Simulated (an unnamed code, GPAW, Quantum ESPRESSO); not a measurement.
# Monolayer HgI2: surface electronic structure, part 2 of 8

Aim: the bands that angle-resolved photoemission would see on monolayer HgI2, and the vacuum level. Spin–orbit coupling is left out of the bands unless a step names it.

unnamed code, Quantum ESPRESSO 7.5 and GPAW 26.7.0; DFT, LDA, plane-wave PAW, default files, scalar-relativistic (the session's first sound run).

So far, gap on the k-mesh (eV): step 2 (the crystal that the slab is cut from) 1.89.

### Step 3. Relaxation

System of this step: HgI2. The cell holds 3 atoms: 2 I and 1 Hg. Its edges and angles: a = 4.396 Å, b = 4.396 Å, c = 18.705 Å, α = 90.0°, β = 90.0°, γ = 65.2°. It derives from HgI2. How the cell was made: sheets cut from a layered crystal; 1 sheet. Regions: L1, 1 atom (1 I); L2, 1 atom (1 Hg); L3, 1 atom (1 I). Vacuum lies along c.

The cut or typed positions aren't at rest, and spectra shift with geometry, so the relaxation comes first. A dispersion term is on. Its parameters are those fitted for PBE, a rough choice beside LDA, which binds strongly by itself.

The input, input.yaml:

```yaml
crystal:
  lattice:
    - [4.395733097, 0.0, 0.0]
    - [1.847015004, 3.988860118, 0.0]
    - [0.0, 0.0, 18.7046551]
  atoms:
    - { symbol: I, position: [0.5931, 0.5931, 0.599030297] }
    - { symbol: Hg, position: [0.3414, 0.3414, 0.500037271] }
    - { symbol: I, position: [0.0894, 0.0894, 0.400969703] }
kpoints:
  mp_grid: { grid: [6, 6, 1] }
scf:
  occupations: { method: fermi_dirac, width: 0.02 }
  n_extra_bands: 8
hamiltonian:
  xc: lda
  pseudopotentials: { kind: paw }
  dispersion: d3bj
output:
  forces: true
  write_potential: true
  volumetric_format: []
relax:
  f_tol: 0.03
  max_steps: 45
  cell: { fix: [c, alpha, beta] }
```

On the command line:

```bash
$ dft run input.yaml --threads 8 --pin off --max-ram 14336MiB --backend cpu --events-out ev --progress --plain --runs-dir out
```

Numbers of over 12 decimals in the logs are rounded to 6 here.

The log of the run:

```text
Warning: the engine holds no damping parameters fitted to this dispersion correction and functional, so the run takes those fitted to pbe (hamiltonian.dispersion, under Limitations)
[...]
Crystal: 3 atoms, lattice volume = 327.967 Å³
Basis set: ecut = 420 eV, 6417 PW (Γ)
Bands: 35, of which v1, the nominal top of the filled ones, is band 27 counted from 1 (26 counted from 0)
Symmetry: 2 space group operations
[...]
k-points: 13 of 36 (time reversal used)
[...]
SCF iter   1: F=—  HF=-28235.251332 eV  |F-HF|=—  |Δ(HF+E_count)|=         —  Δρ=2.58e-3  dr2=9.98e-3  ethr=1.77e-3  ⟨swp⟩=11.2  Hψ=2617  notcnv=0  defer=1
[...]
SCF iter   8: F=-28235.250552 eV  HF=-28235.250552 eV  |F-HF|=3.49e-9  |Δ(HF+E_count)|=   3.77e-8  Δρ=1.74e-6  dr2=1.66e-8  ethr=1.85e-10  ⟨swp⟩=9.6  Hψ=2659  notcnv=0
SCF 1 converged in 8 iterations: F = -28235.250552 eV  dr2 = 1.66e-8
[...]
relax step   1: F+E_penalty+E_count = -28235.25055222 eV  Δ(F+E_penalty+E_count) = +0.000e0 eV  max|allowed force component| = 3.743e-1 eV/Å  Δτ_max = 0.0000 Å  P = -0.815 GPa  Ω = 327.967 Å³  fix = [c, alpha, beta]  reactions: c -0.667 GPa; alpha +0.016, beta +0.016 GPa/rad  (8 SCF iters, dr2 threshold 1.00e-7 eV, accepted)
Crystal: 3 atoms, lattice volume = 314.440 Å³
Basis set: ecut = 420 eV, 6161 PW (Γ)
[...]
iter 1 solved again at ethr=4.84e-5 eV; its pass at ethr=3.10e-3 eV (dr2=2.61e-2 eV) is discarded
[...]
SCF iter   7: F=-28235.359818 eV  HF=-28235.359818 eV  |F-HF|=1.51e-8  |Δ(HF+E_count)|=   1.53e-7  Δρ=3.64e-6  dr2=3.60e-8  ethr=5.56e-10  ⟨swp⟩=10.3  Hψ=2959  notcnv=0
SCF 2 converged in 7 iterations: F = -28235.359818 eV  dr2 = 3.60e-8
[...]
relax step   2: F+E_penalty+E_count = -28235.35981822 eV  Δ(F+E_penalty+E_count) = -1.093e-1 eV  max|allowed force component| = 2.562e-1 eV/Å  Δτ_max = 0.1950 Å  P = -0.014 GPa  Ω = 314.440 Å³  energy of the carried Pulay correction = +9.113e-4 eV  fix = [c, alpha, beta]  reactions: c +0.438 GPa; alpha -0.312, beta -0.312 GPa/rad  (7 SCF iters, dr2 threshold 3.00e-7 eV, accepted)
Crystal: 3 atoms, lattice volume = 297.659 Å³
Basis set: ecut = 420 eV, 5759 PW (Γ)
[...]
SCF iter   6: F=-28235.414444 eV  HF=-28235.414444 eV  |F-HF|=5.86e-8  |Δ(HF+E_count)|=   7.92e-8  Δρ=3.53e-6  dr2=8.31e-8  ethr=5.56e-10  ⟨swp⟩=10.2  Hψ=2956  notcnv=0
SCF 3 converged in 6 iterations: F = -28235.414444 eV  dr2 = 8.31e-8
relax step   3: F+E_penalty+E_count = -28235.41444357 eV  Δ(F+E_penalty+E_count) = -5.463e-2 eV  max|allowed force component| = 3.440e-1 eV/Å  Δτ_max = 0.0887 Å  P = +0.290 GPa  Ω = 297.659 Å³  energy of the carried Pulay correction = +2.121e-3 eV  fix = [c, alpha, beta]  reactions: c +0.620 GPa; alpha -0.305, beta -0.305 GPa/rad  (6 SCF iters, dr2 threshold 3.00e-7 eV, accepted)
[...]
relax step   4: F+E_penalty+E_count = -28235.45115394 eV  Δ(F+E_penalty+E_count) = -3.671e-2 eV  max|allowed force component| = 1.008e-1 eV/Å  Δτ_max = 0.0918 Å  P = +0.205 GPa  Ω = 282.020 Å³  energy of the carried Pulay correction = +3.337e-3 eV  fix = [c, alpha, beta]  reactions: c +0.177 GPa; alpha -0.140, beta -0.140 GPa/rad  (7 SCF iters, dr2 threshold 3.00e-7 eV, accepted)
[...]
relax step   5: F+E_penalty+E_count = -28235.47424763 eV  Δ(F+E_penalty+E_count) = -2.309e-2 eV  max|allowed force component| = 1.041e-1 eV/Å  Δτ_max = 0.1165 Å  P = -0.245 GPa  Ω = 281.981 Å³  energy of the carried Pulay correction = +3.341e-3 eV  fix = [c, alpha, beta]  reactions: c -0.210 GPa; alpha +0.016, beta +0.016 GPa/rad  (6 SCF iters, dr2 threshold 3.00e-7 eV, accepted)
[...]
relax step   6: F+E_penalty+E_count = -28235.48339343 eV  Δ(F+E_penalty+E_count) = -9.146e-3 eV  max|allowed force component| = 1.164e-1 eV/Å  Δτ_max = 0.1043 Å  P = +0.193 GPa  Ω = 273.851 Å³  energy of the carried Pulay correction = +4.011e-3 eV  fix = [c, alpha, beta]  reactions: c +0.230 GPa; alpha -0.041, beta -0.041 GPa/rad  (7 SCF iters, dr2 threshold 3.00e-7 eV, accepted)
[...]
relax step   7: F+E_penalty+E_count = -28235.48542100 eV  Δ(F+E_penalty+E_count) = -2.028e-3 eV  max|allowed force component| = 3.550e-2 eV/Å  Δτ_max = 0.0128 Å  P = +0.067 GPa  Ω = 274.066 Å³  energy of the carried Pulay correction = +3.993e-3 eV  fix = [c, alpha, beta]  reactions: c +0.068 GPa; alpha -0.032, beta -0.032 GPa/rad  (5 SCF iters, dr2 threshold 3.00e-7 eV, accepted)
[...]
relax step   8: F+E_penalty+E_count = -28235.48866445 eV  Δ(F+E_penalty+E_count) = -3.243e-3 eV  max|allowed force component| = 5.883e-3 eV/Å  Δτ_max = 0.0917 Å  P = -0.003 GPa  Ω = 274.516 Å³  energy of the carried Pulay correction = +3.955e-3 eV  fix = [c, alpha, beta]  reactions: c +0.007 GPa; alpha -0.008, beta -0.008 GPa/rad  (6 SCF iters, dr2 threshold 7.88e-8 eV, accepted)
[...]
SCF iter   1: F=—  HF=-28235.485632 eV  |F-HF|=—  |Δ(HF+E_count)|=         —  Δρ=1.35e-4  dr2=6.91e-6  ethr=5.60e-6  ⟨swp⟩=4.2  Hψ=3551  notcnv=0
eigensolver tolerance schedule: the retry pair's looser diagonalisation over-reported the residual by 436.65 of it (diagonalisation noise at 3.78 of the residual, at the tolerance the schedule requests for it); recorded, not acted on — ethr = c·dr2/N_el stays at c = 1.0e-1
[...]
SCF iter   2: F=—  HF=-28235.485648 eV  |F-HF|=—  |Δ(HF+E_count)|=   1.59e-5  Δρ=6.51e-5  dr2=1.63e-6  ethr=1.28e-8  ⟨swp⟩=2.6  Hψ=866  notcnv=0
[...]
SCF iter   7: F=-28235.485733 eV  HF=-28235.485733 eV  |F-HF|=6.55e-11  |Δ(HF+E_count)|=  3.64e-11  Δρ=1.34e-7  dr2=2.76e-11  ethr=1.00e-12  ⟨swp⟩=6.4  Hψ=2466  notcnv=0
SCF 9 converged in 7 iterations: F = -28235.485733 eV  dr2 = 2.76e-11
[...]
relax step   9: F+E_penalty+E_count = -28235.48573275 eV  Δ(F+E_penalty+E_count) = +2.932e-3 eV  max|allowed force component| = 5.823e-3 eV/Å  Δτ_max = 0.0000 Å  P = -0.008 GPa  Ω = 274.516 Å³  fix = [c, alpha, beta]  reactions: c +0.005 GPa; alpha -0.008, beta -0.008 GPa/rad  stress off target by 3.30e-2 GPa on what of the cell is left free  SCF on the basis re-selected at this cell (its energy is not comparable with the rows above)  (7 SCF iters)
basis re-selected at this cell: Δ(F+E_penalty+E_count) = +2.932e-3 eV, ΔP = -0.005 GPa vs the last step (what re-selecting the basis moved, of the pressure what is left beyond the Pulay correction that the steps carried, after the strain that the cell walked since its last selection, with what the two solves' SCF thresholds leave and, on support functions, any second-order correction that the steps lacked; it is no m [...]
WARN: The output density's exchange-correlation potential varies sharply where the density is thin. Do not read a vacuum level from v_tot or v_xc, or from such a field of the output density. On a cell that repeats whose density bears no net charge and no dipole along the vacuum's axis use v_es (v_loc + v_h of the components); under efield.dipole_correction with no amplitude use v_es + v_field, which holds any externa [...]
SCF converged after 7 iterations
Free energy (F): -28235.485733 eV
[...]
Internal energy: -28235.485733 eV  (E = F + TS)
E sigma→0 (E₀):  -28235.485733 eV
Fermi energy:    -0.357281 eV
[...]
--- Forces (eV/Å), atoms counted from 1 ---
  atom   1  I      0.00582297     0.00372064     0.00513879
  atom   2  Hg    -0.00002369    -0.00001514    -0.00004712
  atom   3  I     -0.00579974    -0.00370580    -0.00509436
  max |Σ_I F_I| component: 2.70e-6 eV/Å
--- Stress (GPa, compression-positive) ---
       -0.022158      -0.017031       0.011751
       -0.017031      -0.006385       0.007508
        0.011751       0.007508       0.005323
  P = ⅓ Tr σ = -0.0077 GPa (-0.077 kbar)
--- Band table (eV; the first three rows and the last of 13) ---
  k-point 0: bands = [... 23 lower, -1.6742, -1.6191, -0.9474, -0.9425, 0.9405, 3.1269, 4.5926, 4.5948, ... 4 higher]
  k-point 1: bands = [... 23 lower, -2.3808, -1.9490, -1.8479, -1.0606, 1.3958, 3.7651, 4.5064, 4.7904, ... 4 higher]
  k-point 2: bands = [... 23 lower, -3.0237, -2.5211, -1.7767, -1.2071, 0.7199, 3.6990, 4.7984, 5.5251, ... 4 higher]
  k-point 12: bands = [... 23 lower, -3.1967, -2.7635, -1.5851, -1.2534, 0.2403, 3.5904, 4.6768, 5.1277, ... 4 higher]
--- Relaxed structure (8 steps of the walk, 8 accepted, 1 SCFs on fresh bases) ---
  F+E_penalty+E_count = -28235.48573275 eV   max|allowed force component| = 5.823e-3 eV/Å   (the final SCF, on the basis selected at the relaxed cell)
  cell:  # Å, volume = 274.5157 Å³
    - [4.115637, 0.191156, 0]
    - [1.902786, 3.654369, 0]
    - [0, 0, 18.7046551]
  atoms:
    - { symbol: I, position: [0.672304, 0.672304, 0.592643] }
    - { symbol: Hg, position: [0.341301, 0.341301, 0.500013] }
    - { symbol: I, position: [0.010294, 0.010294, 0.407382] }
```

Wall time 22 s (8 threads of Arm Neoverse N1, shared host); peak memory 0.86 GiB; 2.7 min of CPU time.

Relaxation path:

```
step  energy less that of the first step (eV)  largest force component (eV/Å)  pressure (GPa)  volume (Å³)
   1                                   0.0000                          0.3743           -0.81       327.97
   2                                  -0.1093                          0.2562           -0.01       314.44
   3                                  -0.1639                          0.3440            0.29       297.66
   4                                  -0.2006                          0.1008            0.20       282.02
   5                                  -0.2237                          0.1041           -0.25       281.98
   6                                  -0.2328                          0.1164            0.19       273.85
   7                                  -0.2349                          0.0355            0.07       274.07
   8                                  -0.2381                          0.0059            0.00       274.52
  9*                                  -0.2352                          0.0058           -0.01       274.52
```

Relaxation steps marked * repeat the geometry before them on a plane-wave basis chosen anew for their cell, so energy and pressure can jump there.

The run keeps the 2 symmetry operations that it works with, so distortions that break them were not tested.

```csv
cell as run,before,after,change
a (Å),4.396,4.120,-6.3 %
b (Å),4.396,4.120,-6.3 %
γ (°),65.15,59.84,-8.2 %
```

The atoms that moved most (Å, along periodic axes as changes of fractional coordinates times the final cell, across vacuum about the mean position):

```
atom      dx      dy      dz  length
  I1   0.477   0.305  -0.119   0.578
  I3  -0.476  -0.304   0.120   0.578
```

Final coordinates:

```xyz
3
Lattice="4.1156 0.1912 0.0000 1.9028 3.6544 0.0000 0.0000 0.0000 18.7047" Properties=species:S:1:pos:R:3
I     4.0462    2.5854   11.0852
Hg    2.0541    1.3125    9.3526
I     0.0620    0.0396    7.6199
```

Numbers from this step:

* free energy: -28235.4857 eV
* Fermi energy: -0.3573 eV
* symmetry operations: 2
* pressure: -0.007740 GPa
* gap on the k-mesh: 1.180 eV
* ionisation potential, upper face: 5.941 eV
* upper vacuum level less the lowest empty level (Kohn–Sham affinity): 4.761 eV
* ionisation potential, lower face: 5.941 eV

Moves this large partly reflect the lattice, which isn't this functional's own: the parent crystal stands at -1.4 GPa.

### Step 4. Layer-resolved bands, DOS and potential

The main run: bands along the zone's path, the projected DOS and the planar potential.

The input, input.yaml:

```yaml
crystal:
  lattice:
    - [4.1156371563, 0.1911561297, 0.0]
    - [1.902785828, 3.6543694341, 0.0]
    - [0.0, 0.0, 18.7046551]
  atoms:
    - { symbol: I, position: [0.6723043492, 0.6723043492, 0.5926427811] }
    - { symbol: Hg, position: [0.3413012004, 0.3413012004, 0.500012683] }
    - { symbol: I, position: [0.0102944504, 0.0102944504, 0.4073818069] }
kpoints:
  mp_grid: { grid: [8, 8, 1] }
scf:
  occupations: { method: fermi_dirac, width: 0.02 }
  n_extra_bands: 8
hamiltonian:
  xc: lda
  pseudopotentials: { kind: paw }
output:
  forces: true
  write_potential: true
  volumetric_format: []
  efg: { contact_densities: true }
  dos:
    projected: true
    de: 0.05
    e_range: [-30, 12]
    method: { smearing: { sigma: 0.12, scheme: gaussian } }
  eigenstates:
    kpoints:
      - [0.5, 0.0, 0.0]
      - [0.45833333, 0.0, 0.0]
      - [0.41666667, 0.0, 0.0]
      - [0.375, 0.0, 0.0]
      - [0.33333333, 0.0, 0.0]
      - [0.29166667, 0.0, 0.0]
      # [... 38 more points ...]
      - [0.04545455, -0.04545455, 0.0]
      - [0.02272727, -0.02272727, 0.0]
    e_range: [-8.0, 6.0]
    unfold:
      supercell_matrix: [[1, 0, 0], [0, 1, 0], [0, 0, 1]]
      layers:
        axis: 3
        edges: [0.193531, 0.43054, 0.467935, 0.53209, 0.569467, 0.806493]
```

The log of the run:

```text
Warning: the atoms were moved onto the symmetric positions of the space group found under crystal.symmetry.tolerance 1.0e-5 (fractional; no operation is sought that the atoms, as they stand in a round, miss by more than twice it, and no atom is moved by as much as it), and the run uses the moved positions. Before a round's move an operation carried an atom to 1.97e-5 Å from where it should land, the largest such dist [...]
[...]
Crystal: 3 atoms, lattice volume = 274.516 Å³
Basis set: ecut = 420 eV, 5315 PW (Γ)
Bands: 35, of which v1, the nominal top of the filled ones, is band 27 counted from 1 (26 counted from 0)
Symmetry: 4 space group operations
[...]
k-points: 21 of 64
[...]
SCF iter   1: F=—  HF=-28234.668434 eV  |F-HF|=—  |Δ(HF+E_count)|=         —  Δρ=3.14e-3  dr2=1.19e-2  ethr=1.77e-3  ⟨swp⟩=11.7  Hψ=4155  notcnv=0  defer=3
[...]
SCF iter   7: F=-28234.665945 eV  HF=-28234.665945 eV  |F-HF|=4.60e-9  |Δ(HF+E_count)|=   5.58e-8  Δρ=1.27e-6  dr2=1.11e-8  ethr=1.85e-10  ⟨swp⟩=18.3  Hψ=5605  notcnv=0
SCF 1 converged in 7 iterations: F = -28234.665945 eV  dr2 = 1.11e-8
[...]
NSCF: frozen V_eff on 46 k-points
[...]
SCF converged after 7 iterations
Free energy (F): -28234.665945 eV
[...]
Internal energy: -28234.665945 eV  (E = F + TS)
E sigma→0 (E₀):  -28234.665945 eV
Fermi energy:    -0.357898 eV
[...]
--- Forces (eV/Å), atoms counted from 1 ---
  atom   1  I      0.00601456     0.00384306     0.09804960
  atom   2  Hg     0.00000000     0.00000000    -0.00000000
  atom   3  I     -0.00601456    -0.00384306    -0.09804960
  max |Σ_I F_I| component: 0.00e0 eV/Å
[...]
atom   1  I  V_zz =    +2.326808   η = 0.3366   by run symmetry: allowed
            electrostatic potential = -8879.776870 V   contact ρ = 1597670.816143 e/Å³
  atom   2  Hg V_zz =    -1.901996   η = 0.6305   by run symmetry: allowed
            electrostatic potential = -16778.696241 V   contact ρ = 14075190.559792 e/Å³
  atom   3  I  V_zz =    +2.326808   η = 0.3366   by run symmetry: allowed
            electrostatic potential = -8879.776870 V   contact ρ = 1597670.816143 e/Å³
--- Band table (eV; the first three rows and the last of 21) ---
  k-point 0: bands = [... 23 lower, -1.6759, -1.6209, -0.9491, -0.9442, 0.9398, 3.1262, 4.5924, 4.5950, ... 4 higher]
  k-point 1: bands = [... 23 lower, -2.2646, -1.8294, -1.5528, -1.0200, 1.3197, 3.7257, 4.3194, 4.7074, ... 4 higher]
  k-point 2: bands = [... 23 lower, -2.6878, -2.2398, -1.9616, -1.1437, 1.1760, 3.7297, 4.8548, 5.1095, ... 4 higher]
  k-point 20: bands = [... 23 lower, -3.1980, -2.7650, -1.5863, -1.2550, 0.2396, 3.5897, 4.6762, 5.1270, ... 4 higher]
```

The job ended after 7.8 s (8 threads; peak memory 0.95 GiB; 52 s of CPU time).

This step gave:

| Property | Result |
| --- | --- |
| free energy | -28234.6659 eV |
| Fermi energy | -0.3579 eV |
| symmetry operations | 4 |
| gap on the k-mesh | 1.181 eV |
| share of occupied states in no projected shell | 0.0099 of the occupied states in the window |
| ionisation potential, upper face | 5.943 eV |
| upper vacuum level less the lowest empty level (Kohn–Sham affinity) | 4.763 eV |
| ionisation potential, lower face | 5.943 eV |

A(k,E), total over k along the path and E. Zero: valence-band maximum.

Values in eV⁻¹, 12 rows by 16 columns, each cell a mean:
```
0.9 0.9 1.4 1.9 1.8 1.9 0.9 1.0 0.9 1.1 1.5 1.8 1.4 1.8 2.5 1.8
0.8 0.5 0.4 0.7 1.0 0.4 0.4 0.7 0.7 0.1 0.0 0.0 0.0 0.0 0.2 0.9
0.0 0.0 0.1 0.1 0.1 0.1 0.0 0.0 0.0 0.0 0.0 0.0 0.0 0.1 0.1 0.1
0.1 0.7 0.9 0.9 1.0 0.8 0.8 0.3 0.1 0.5 0.8 0.9 0.9 0.8 0.9 0.9
0.8 0.1 0.0 0.1 0.1 0.1 0.1 0.6 0.8 0.4 0.0 0.0 0.0 0.0 0.0 0.1
1.4 1.1 1.0 2.1 2.4 1.3 1.0 1.3 1.5 1.0 0.4 0.4 0.9 1.2 1.8 2.4
0.8 1.8 2.6 2.3 2.1 3.0 1.8 1.0 0.6 0.7 1.6 1.4 1.3 1.6 2.6 2.2
1.6 1.4 0.7 0.1 0.1 0.5 1.3 1.2 1.4 1.7 1.7 1.7 1.8 1.8 0.2 0.1
0.9 0.6 0.1 0.0 0.0 0.0 0.3 0.9 1.0 0.9 0.9 1.1 0.7 0.1 0.0 0.0
0.9 1.0 0.9 1.0 1.0 0.9 0.9 0.8 0.8 0.9 0.6 0.6 0.9 0.9 0.9 1.0
1.7 1.2 0.7 0.8 0.8 0.7 0.9 1.7 1.6 1.9 1.4 1.3 0.9 0.7 0.7 0.8
2.8 3.4 4.0 3.7 3.7 4.0 3.7 2.9 2.7 2.9 3.6 3.4 3.4 3.8 3.9 3.7
```
Columns: k along the path (Å⁻¹) from 0 to 3.29 (not evenly spaced); rows upwards: E (eV) from -7.11 to 5.67.

A(k,E), top over k along the path and E. Zero: valence-band maximum.

Ten even steps from '0' (0.00 eV⁻¹) to '9' (1.36 eV⁻¹), each cell a mean:
```
332025677641023331345544575567
012333100233321122000000003400
111000233100001110000000000023
000000000000000000000000000000
000000000000000000000000000000
000012000120000000000000022200
000210222101200000222333200022
221000000000022232100000000000
000000000000000000000000000000
000013376321000000000000000147
554423555623455565210123357755
112356645675321002457543422674
334546443464333320000003347534
443320000013343345510232362000
001200000000200000169745400000
122000000000032112320120000000
200000000000001220000000000000
011222222222110000000001122222
000000000000000111111110000000
000000000000000000000000000000
111111000011111111122111111100
000000000000000000000000000000
```
Columns: k along the path (Å⁻¹) from 0 to 3.29 (not evenly spaced); rows upwards: E (eV) from -7.11 to 5.67.

A(k,E), middle over k along the path and E. Zero: valence-band maximum.

Ten even steps from '0' (0.0 eV⁻¹) to '9' (5.6 eV⁻¹), each cell a mean:
```
000000000000000000111111110000
000000000000000000000000000000
000000000000000000000000000000
000000000000000000000000000000
000000000000000000000000000000
000000000000000000000000000000
000000000000000000000000000000
000000000000000000000000000000
000000000000000000000000000000
000000000000000000000000000000
000000000000000000000000000000
000000000000000000000000000000
000000000000000000000000000000
000000000000000000000000000000
000000000000000000001100000000
000000000000000000000000000000
000000000000000000000000000000
000000000000000000000000000000
000000000000000011111110000000
221000000000122222110000000000
678999888999877667789888999988
000001121110000000000000000112
```
Columns: k along the path (Å⁻¹) from 0 to 3.29 (not evenly spaced); rows upwards: E (eV) from -7.11 to 5.67.

Peaks of A(k,E) at the labelled points: for each region the eleven nearest the zero at most, each over 6 % of that point's highest, and the highest may be left out; weight and spread sum the levels within three half widths or 0.3 eV, so near peaks share levels. Peaks of the spectral function, the first 40 of 117 rows:

| point | weight on | E (eV) | A (1/eV) | weight near the peak | rms spread of levels (eV) |
| --- | --- | --- | --- | --- | --- |
| S | total | -5.95 | 12.36 | 2 | 0.011 |
| S | total | -4.81 | 6.189 | 1 | 0 |
| S | total | -3.69 | 6.342 | 1 | 0 |
| S | total | -2.21 | 6.515 | 1 | 0 |
| S | total | -1.85 | 6.516 | 1 | 0 |
| S | total | -0.67 | 6.519 | 1 | 0 |
| S | total | -0.31 | 6.392 | 1 | 0 |
| S | total | 1.19 | 6.305 | 1 | 0 |
| S | total | 4.49 | 6.288 | 1 | 0 |
| S | total | 5.57 | 6.329 | 1 | 0 |
| S | top | -5.93 | 0.264 | 0.041 | 0.005 |
| S | top | -4.81 | 0.883 | 0.143 | 0 |
| S | top | -3.69 | 1.985 | 0.314 | 0 |
| S | top | -2.21 | 1.917 | 0.294 | 0 |
| S | top | -1.85 | 2.049 | 0.315 | 0 |
| S | top | -0.67 | 1.855 | 0.283 | 0 |
| S | top | -0.31 | 2.358 | 0.371 | 0 |
| S | top | 1.19 | 1.638 | 0.26 | 0 |
| S | top | 4.49 | 1.737 | 0.276 | 0 |
| S | top | 5.57 | 2.103 | 0.333 | 0 |
| S | middle | -5.95 | 9.755 | 1.584 | 0.011 |
| S | middle | -4.81 | 2.93 | 0.473 | 0 |
| S | middle | -3.69 | 0.762 | 0.118 | 0 |
| S | middle | -2.21 | 1.111 | 0.171 | 0 |
| S | middle | -1.85 | 0.691 | 0.104 | 0 |
| S | middle | -0.67 | 1.16 | 0.179 | 0 |
| S | middle | -0.31 | 0.627 | 0.096 | 0 |
| S | middle | 1.19 | 1.556 | 0.247 | 0 |
| S | middle | 4.49 | 1.04 | 0.165 | 0 |
| S | middle | 5.57 | 0.866 | 0.136 | 0 |
| Γ | total | -6.57 | 13.23 | 3 | 0.05 |
| Γ | total | -6.47 | 9.27 | 3 | 0.05 |
| Γ | total | -6.13 | 12.81 | 2 | 0.001 |
| Γ | total | -4.39 | 6.364 | 1 | 0 |
| Γ | total | -1.59 | 6.421 | 1 | 0 |
| Γ | total | -0.71 | 9.839 | 2 | 0.028 |
| Γ | total | 0.01 | 12.41 | 2 | 0.002 |
| Γ | total | 1.89 | 6.376 | 1 | 0 |
| Γ | total | 4.07 | 6.354 | 1 | 0 |
| Γ | total | 5.55 | 12.5 | 2 | 0.001 |

(Part 2 of 8 ends here.)

[Logs are printed without paths, hosts, clocks, repeated set-up lines and the standing remarks that a program may print on its own settings, such as how far it seeks lower states.]

[Hosts, paths, dates, database ids (printed as entryN), source tags and the programs' standing remarks are cut or masked in the printed files.]

[Maps of the electrostatic potential energy from the unnamed code leave out the sawtooth potential of an applied field or a dipole correction, so their vacuum need not be flat; work functions include it.]
